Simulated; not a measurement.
## Where Si_Li puts its levels in the gap of LiF (Fm-3m)

Wanted: the transition levels of a substitutional impurity in LiF (Fm-3m), from a cell of 54 host atoms with 1 Li taken out and 1 Si put in.

Main program and level: unnamed code; place-levels on PBEsol runs: charge-transition levels and formation energies with image-charge correction and potential alignment at the atomic sites; PAW set soft_1.

### Step 1. Set-up

The cell holds 54 atoms: 26 Li, 27 F and 1 Si. Its edges and angles: a = 8.499 Å, b = 8.499 Å, c = 8.499 Å, α = 60.0°, β = 60.0°, γ = 60.0°. It derives from LiF (space group Fm-3m). Nearest the centre at fractional (0.667, 0.667, 0.333): Si51 at 0.00 Å, F28 at 2.00 Å, F34 at 2.00 Å, F32 at 2.00 Å, F44 at 2.00 Å, F46 at 2.00 Å, F50 at 2.00 Å, Li13 at 2.83 Å.

The host's dielectric constants go in as inputs: 2.09 for the electrons alone, 9.46 with the ions, from a response run on this crystal (DFPT, PBEsol) at that run's own cell.

The cell's shortest repeat is 8.5 Å.

### Step 2. Charge states

Levels follow from differences of total energies between charge states, each relaxed by itself.

Random displacements of about 0.05 Å break the site symmetry at the start, so that the relaxation can reach a distorted minimum if there is one. Forces are taken at one point at (¼, ¼, ¼). The cell holds 1 electron more than the neutral one, with a uniform background that keeps it neutral on the whole.

The sampling was tested on the host first: at the k-points planned (1x1x1 shifted 0.25 0.25 0.25) its energy lies 0.006 eV an atom from the dense-mesh value, under the bound of 0.02 eV set for this test; that bounds the host's error, not the defect's.

One of the inputs; charge, spin and start change from state to state.

The input, qm1.relax/input.yaml:

```yaml
crystal:
  lattice:
    - [0.0, 6.00988155, 6.00988155]
    - [6.00988155, 0.0, 6.00988155]
    - [6.00988155, 6.00988155, 0.0]
  atoms:
    - { symbol: Li, position: [0.0, 0.0, 0.0] }
    - { symbol: F, position: [0.16666667, 0.16666667, 0.16666667] }
[... 6 atom lines left out ...]
    - { symbol: Li, position: [0.0, 0.33333333, 0.33333333] }
[... 3 atom lines left out ...]
    - { symbol: Li, position: [0.0, 0.66666667, 0.0] }
[... 1 atom line left out ...]
    - { symbol: Li, position: [0.0, 0.66666667, 0.33333333] }
[... 5 atom lines left out ...]
    - { symbol: Li, position: [0.33333333, 0.0, 0.33333333] }
[... 6 atom lines left out ...]
    - { symbol: F, position: [0.5, 0.5, 0.5] }
[... 3 atom lines left out ...]
    - { symbol: F, position: [0.5, 0.83333333, 0.16666667] }
    - { symbol: Li, position: [0.33333333, 0.66666667, 0.33333333] }
    - { symbol: F, position: [0.5, 0.83333333, 0.5] }
    - { symbol: Li, position: [0.33333333, 0.66666667, 0.66666667] }
[... 1 atom line left out ...]
    - { symbol: Li, position: [0.66666667, 0.0, 0.0] }
[... 1 atom line left out ...]
    - { symbol: Li, position: [0.66666667, 0.0, 0.33333333] }
    - { symbol: F, position: [0.83333333, 0.16666667, 0.5] }
[... 3 atom lines left out ...]
    - { symbol: F, position: [0.83333333, 0.5, 0.16666667] }
    - { symbol: Li, position: [0.66666667, 0.33333333, 0.33333333] }
    - { symbol: F, position: [0.83333333, 0.5, 0.5] }
    - { symbol: Li, position: [0.66666667, 0.33333333, 0.66666667] }
[... 1 atom line left out ...]
    - { symbol: Li, position: [0.66666667, 0.66666667, 0.0] }
    - { symbol: F, position: [0.83333333, 0.83333333, 0.16666667] }
    - { symbol: Si, position: [0.66666667, 0.66666667, 0.33333333] }
[... 1 atom line left out ...]
    - { symbol: Li, position: [0.66666667, 0.66666667, 0.66666667] }
    - { symbol: F, position: [0.83333333, 0.83333333, 0.83333333] }
  host:
    repeats: [3, 3, 3]
    atoms:
      - { symbol: Li, position: [0.0, 0.0, 0.0] }
      - { symbol: F, position: [0.5, 0.5, 0.5] }
total_charge: -1
basis:
  ecutwfc: 420
  xc_grid: 2
hamiltonian:
  xc: pbesol
  pseudopotentials: { kind: paw, paw: { folder: soft_1 }, xc_functional: pbe }
kpoints:
  mp_grid: { grid: [1, 1, 1], shift: [0.25, 0.25, 0.25] }
scf:
  occupations: { method: fixed }
  max_iter: 100
output:
  forces: true
  charged_corrections:
    epsilon: 2.09
    static_epsilon: 9.46
    defect_position: [0.666667, 0.666667, 0.333333]
relax:
  f_tol: 0.02
  max_steps: 80
  random_displacement: { amplitude: 0.05, seed: 1623 }
checkpoint:
  write: "../qm1.relax.run"
  compress: false
  write_wavefunctions: true
  write_every: 100000
```

On the command line:

```
$ dft run input.yaml --threads 4 --pin off --max-ram 7536MiB --backend cpu --events-out ev --progress --plain --runs-dir out
```

Defect states can disperse in a cell of this size, so the energy is taken again at a 2×2×2 shifted mesh, on the relaxed structure.

The run of this state that the levels use, under PBEsol:

The input, qm1.point/input.yaml:

```yaml
crystal:
  checkpoint: "../qm1.relax.run"
  host: checkpoint
total_charge: -1
basis:
  ecutwfc: 420
  xc_grid: 2
hamiltonian:
  xc: pbesol
  pseudopotentials: { kind: paw, paw: { folder: soft_1 }, xc_functional: pbe }
kpoints:
  mp_grid: { grid: [2, 2, 2], shift: [0.5, 0.5, 0.5] }
scf:
  occupations: { method: fermi_dirac, width: 0.01 }
  max_iter: 100
output:
  forces: true
  eigenvalues: true
  charged_corrections:
    epsilon: 2.09
    static_epsilon: 9.46
    defect_position: [0.666667, 0.666667, 0.333333]
  eigenstates: { localisation: true }
  populations: true
  band_densities: [{ bands: [v1, v1] }, { bands: [c1, c1] }]
  write_density: true
  write_potential: true
  volumetric_format: npy
checkpoint:
  read: "../qm1.relax.run"
  write: "../qm1.point.run"
  compress: false
  write_wavefunctions: false
  write_every: 100000
```

Relaxations under PBEsol at one point at (¼, ¼, ¼); times on 4 threads of Intel Xeon Platinum 8375C at 2.90GHz (Ice Lake), shared host:

```
charge  moment (μB)  occupations    outcome  steps  largest displacement against the far atoms (Å)     time
    −1            0        fixed  converged     15                                            0.67     76 s
     0            1        fixed  converged     16                                            0.49  2.4 min
    +1            0        fixed  converged     11                                            0.25     55 s
    +2            1        fixed  converged     11                                            0.28     87 s
```

Single points under PBEsol at a 2×2×2 shifted mesh; times on 4 threads of Intel Xeon Platinum 8375C at 2.90GHz (Ice Lake), shared host:

```
charge  moment (μB)  occupations    outcome  time
    −1            0  fermi-dirac  converged  24 s
     0            1  fermi-dirac  converged  50 s
    +1            0  fermi-dirac  converged  25 s
    +2            1  fermi-dirac  converged  45 s
```

Distances (Å) from Si51 to the nearest atoms after relaxation with PBEsol:

```
charge  moment (μB)      1.      2.      3.       4.       5.       6.
    −1            0  F 2.06  F 2.06  F 2.06  Li 2.51  Li 2.51  Li 2.52
     0            1  F 2.11  F 2.11  F 2.11   F 2.12   F 2.49   F 2.49
    +1            0  F 1.88  F 1.88  F 1.89   F 2.30   F 2.31   F 2.31
    +2            1  F 1.72  F 1.82  F 1.82   F 1.83   F 1.83   F 2.36
```

### Step 3. Levels against the band edges, PBEsol

A charged cell interacts with its images and the background, and its potential has another zero than the host's. place-levels removes the first by a point-charge model, screened by the static dielectric constant since the ions have relaxed around the charge, and the second by comparing potentials at atoms far from the defect.

The host is a run of the defect-free crystal in the same cutoffs, grids and k-points, so that basis and sampling errors cancel in part in the differences. The host is run in a cell of 2 atoms on a matching mesh. Its band edges are searched through the zone by a band path, so the gap is smaller than, or equal to, that on the mesh. Chemical potentials are energies per atom of Li (bcc) and Si (diamond), run with the same functional and cutoff.

The input, levels.point.yaml:

```yaml
host:
  run: host.point.run
states: [qm1.point.run, q0_M1.point.run, qp1.point.run, qp2_M1.point.run]
geometry_from:
  qm1.point.run: qm1.relax.run
  q0_M1.point.run: q0_M1.relax.run
  qp1.point.run: qp1.relax.run
  qp2_M1.point.run: qp2_M1.relax.run
chemical_potentials:
  Li:
    energy: -202.997011
    dataset: <sha256 of the dataset>
  Si:
    energy: -621.49341
    dataset: <sha256 of the dataset>
epsilon: 2.09
static_epsilon: 9.46
vertical:
  - { from: qm1.point.run, to: qm1.point_neutral.run }
  - { from: qp1.point.run, to: qp1.point_neutral.run }
  - { from: qp2_M1.point.run, to: qp2_M1.point_neutral.run }
```

On the command line:

```
$ dft place-levels levels.point.yaml -- --threads 4 --pin off --max-ram 7536MiB
```

Numbers of over 12 decimals in the logs are rounded to 6 here.

The log of the run:

```text
[... repeated set-up lines and file paths are left out, and long positions are rounded to six places ...]
(+2/+1) 3.898 eV above the valence edge, 5.159 eV under the conduction edge
(+1/0) 6.737 eV above the valence edge, 2.320 eV under the conduction edge
(0/-1) 7.167 eV above the valence edge, 1.890 eV under the conduction edge
formation energy of charge +2: -2.454 eV with the Fermi level at the valence edge
formation energy of charge +1: +1.444 eV with the Fermi level at the valence edge
formation energy of charge 0: +8.182 eV with the Fermi level at the valence edge
formation energy of charge -1: +15.349 eV with the Fermi level at the valence edge
vertical -1 to 0: no energy, since no alignment is typed
  the change from vertical[0].from (qm1.point.run) to vertical[0].to (qm1.point_neutral.run): by its potential at epsilon 2.09 it stands at 0.710 0.709 0.379, with an rms radius of about 1.4 Å (0.8 0.8 0.8 Å across the planes of the cell's vectors); [...]
vertical +1 to 0: no energy, since no alignment is typed
  the change from vertical[1].from (qp1.point.run) to vertical[1].to (qp1.point_neutral.run): by its potential at epsilon 2.09 it stands at 0.675 0.657 0.324, with an rms radius of about 2.2 Å (1.2 1.3 1.3 Å across the planes of the cell's vectors); [...]
vertical +2 to 0: no energy, since no alignment is typed
  the change from vertical[2].from (qp2_M1.point.run) to vertical[2].to (qp2_M1.point_neutral.run): by its potential at epsilon 2.09 it stands at 0.656 0.679 0.347, with an rms radius of about 2.9 Å (1.7 1.7 1.7 Å across the planes of the cell's vectors); [...]
  edges by pbesol, gap 9.057 eV; the host is sampled to repeats of 17.00 Å
  the defect's cells are sampled to repeats of 17.00 Å, like sampling
  charge +2: -27600.0974 eV with its correction of +1.757 eV, at epsilon 9.46, aligned at sites: +0.2981 eV, mean over 21 atomic sites at or beyond 4.25 Å from the defect at [0.6667, 0.6667, 0.3333], with +0.000000 for the charge's moments and without [...]
  charge +1: -27595.2026 eV with its correction of +0.594 eV, at epsilon 9.46, aligned at sites: +0.3036 eV, mean over 21 atomic sites at or beyond 4.25 Å from the defect at [0.6667, 0.6667, 0.3333], with +0.000000 for the charge's moments and without [...]
  charge 0: +0.000 eV for its dipole among its images, +0.000 omitted
  charge -1: -27579.3053 eV with its correction of +0.038 eV, at epsilon 9.46, aligned at sites: +0.2527 eV, mean over 21 atomic sites at or beyond 4.25 Å from the defect at [0.6667, 0.6667, 0.3333], with +0.000000 for the charge's moments and without [...]
  of states[3] (qp2_M1.point.run): it parts from the run at its places by a charge that spreads by about 1.7 Å along one vector (1.2 Å or more is wide), by its potential at epsilon 2.09, taken for that of held ions (one typed too small widens it), where the [...]
  of states[2] (qp1.point.run): it parts from the run at its places by a charge that spreads by about 1.3 Å along one vector (1.2 Å or more is wide), by its potential at epsilon 2.09, taken for that of held ions (one typed too small widens it), where the cell [...]
  of states[1] (q0_M1.point.run): its alignment with the host at atomic sites is doubtful: the cell is too small to show whether the defect's potential has decayed: take a larger one
  of states[0] (qm1.point.run): its alignment with the host at atomic sites is doubtful: the cell is too small to show whether the defect's potential has decayed: take a larger one
  of vertical[1].from (qp1.point.run): it parts from the run at its places by a charge that spreads by about 1.3 Å along one vector (1.2 Å or more is wide), by its potential at epsilon 2.09, taken for that of held ions (one typed too small widens it), where [...]
  vertical[1].to (qp1.point_neutral.run): levels filled in part (TS 0.003 eV): its energy is of no whole electron's
  of vertical[2].from (qp2_M1.point.run): it parts from the run at its places by a charge that spreads by about 1.7 Å along one vector (1.2 Å or more is wide), by its potential at epsilon 2.09, taken for that of held ions (one typed too small widens it), [...]
  of vertical[2].to (qp2_M1.point_neutral.run): it set out from the moments of a save, which an earlier run chose (saved_moments_taken); [...]
```

Wall time 0.65 s (4 threads of Intel Xeon Platinum 8375C at 2.90GHz (Ice Lake), shared host).

Levels between the charges placed, in eV above the valence top:

```
        gap (eV)  (+2/+1)  (+1/0)  (0/−1)
PBEsol      9.06     3.90    6.74    7.17
```

Corrections by state:

```
charge  moment (μB)  image terms and alignment (eV)  band filling (eV)  ε used  over the lowest of its charge, as the program ranks them, band filling apart (eV)
    +2          1.0                           1.757                  -    9.46                                                                              0.000
    +1          0.0                           0.594                  -    9.46                                                                              0.000
     0          1.0                           0.000                  -       -                                                                              0.000
    −1          0.0                           0.038                  -    9.46                                                                              0.000
```

The charged structures listed were also run neutral, and place-levels reads from each pair, by the potential or the spins, how wide the charge is by which they differ; that can be the carrier of either run.

```
charge  rms radius (Å)  spread where it is widest against the cell (Å)  wide from (Å)  reading
    +2             2.9                                            1.69           1.20     wide
    +1             2.2                                            1.32           1.20     wide
    −1             1.4                                            0.84           1.20   narrow
```

The neutral runs of these pairs need not share the spin of the lowest neutral state, and very wide values only mean spread over the cell.

From the program's caveats on the states, each cut to its opening words:

- charge +2 (1 μB): it parts from the run at its places by a charge that spreads by about 1.7 Å along one vector (1.2 Å or more is wide), by its potential at epsilon 2.09, taken [...]
- charge +2 (1 μB), +1, 0 (1 μB), −1: its alignment with the host at atomic sites is doubtful: the cell is too small to show whether the defect's potential has decayed: take a larger one
- charge +1: it parts from the run at its places by a charge that spreads by about 1.3 Å along one vector (1.2 Å or more is wide), by its potential at epsilon 2.09, taken [...]

Chemical potentials of the elements' reference phases, run alike. Formation energy by charge state (elemental references; gap 9.06 eV):

```
charge  at valence top (eV)  at conduction bottom (eV)  correction included (eV)
    +2                -2.45                      15.66                      1.76
    +1                 1.44                      10.50                      0.59
     0                 8.18                       8.18                      0.00
    −1                15.35                       6.29                      0.04
```

```tsv
Fermi level (eV)	lowest formation energy (eV)
0.00	-2.45
0.82	-0.81
1.65	0.84
2.47	2.48
3.29	4.13
4.11	5.56
4.94	6.39
5.77	7.21
6.59	8.03
7.41	7.94
8.23	7.11
9.06	6.29
```

### Step 4. Effect of the sampling

The relaxations' own energies give the levels at their sampling, for comparison.

The input, levels.relax_mesh.yaml:

```yaml
host:
  run: host.relax.run
states: [qm1.relax.run, q0_M1.relax.run, qp1.relax.run, qp2_M1.relax.run]
chemical_potentials:
  Li:
    energy: -202.997011
    dataset: <sha256 of the dataset>
  Si:
    energy: -621.49341
    dataset: <sha256 of the dataset>
```

On the command line:

```
$ dft place-levels levels.relax_mesh.yaml -- --threads 4 --pin off --max-ram 7536MiB
```

The log of the run:

```text
(+2/+1) 3.878 eV above the valence edge, 5.171 eV under the conduction edge
(+1/0) 6.704 eV above the valence edge, 2.345 eV under the conduction edge
(0/-1) 7.091 eV above the valence edge, 1.958 eV under the conduction edge
formation energy of charge +2: -2.461 eV with the Fermi level at the valence edge
formation energy of charge +1: +1.417 eV with the Fermi level at the valence edge
formation energy of charge 0: +8.121 eV with the Fermi level at the valence edge
formation energy of charge -1: +15.212 eV with the Fermi level at the valence edge
  edges by pbesol, gap 9.049 eV; the host is sampled to repeats of 8.50 Å
[... the lines on each state left out ...]
```

Run time: 0.15 s. Hardware: 4 threads.

Levels between neighbouring charges, in eV above the valence top:

```
                        gap (eV)  (+2/+1)  (+1/0)  (0/−1)
one point at (¼, ¼, ¼)      9.05     3.88    6.70    7.09
  a 2×2×2 shifted mesh      9.06     3.90    6.74    7.17
```

Going from one point at (¼, ¼, ¼) to a 2×2×2 shifted mesh moves the levels that carry no band-filling term by up to 0.08 eV and formation energies against the elements by up to 0.14 eV.

### Step 5. Outcome

| Quantity | Value |
| --- | --- |
| gap of the host | 9.06 eV (PBEsol) |
| level (plus 2/plus 1) | 3.90 eV above the valence top |
| level (plus 1/0) | 6.74 eV above the valence top |
| level (0/minus 1) | 7.17 eV above the valence top |
| lowest of the charges placed, just above the valence top (0.02 eV) | +2 |
| lowest of the charges placed, just below the conduction bottom (0.02 eV) | −1 |
| lowest formation energy at mid-gap of the charges run, elemental references | 5.97 eV |

**Reading.** Of the charges placed (−1, 0, +1 and +2), the lowest changes at 3.90 eV (+2/+1), 6.74 eV (+1/0) and 7.17 eV (0/−1) above the valence top, in a gap of 9.06 eV. Charges above +2 and below −1 were not placed, so these runs say nothing of levels that involve them. States placed: +2 at 1 μB; +1 at 0 μB; 0 at 1 μB; −1 at 0 μB. Other spin states or structures, where not listed, weren't placed. Corrections reach 1.8 eV, so the cell is small for these charges and their levels are rough. Si is taken at its element; compounds, which aren't counted here, bound the chemical potentials and would shift these formation energies. Going from one point at (¼, ¼, ¼) to a 2×2×2 shifted mesh moves the levels that carry no band-filling term by up to 0.08 eV and formation energies against the elements by up to 0.14 eV. The program doubts the alignment of potentials for at least one state, a sign that the cell is small. What this leaves open: the images are only 8.5 Å apart; PBEsol makes the gap too small and tends to spread out bound carriers; where a gas molecule sets a chemical potential or the host's formation energy, its binding is uncorrected.

[Logs are printed without paths, hosts, clocks, repeated set-up lines and the standing remarks that a program may print on its own settings, such as how far it seeks lower states.]

[Hosts, paths, dates, database ids (printed as entryN), source tags and the programs' standing remarks are cut or masked in the printed files.]

[Where a table of states has a column of steps, it counts the stored structures, which are thinned; the runs took as many ionic steps or more.]

[A defect's name tells the site on which it was built; relaxed atoms can leave that site.]

[For some hosts the program warned that the k-mesh of the response run may be too coarse for force constants and the static dielectric constant; such warnings are not shown here.]
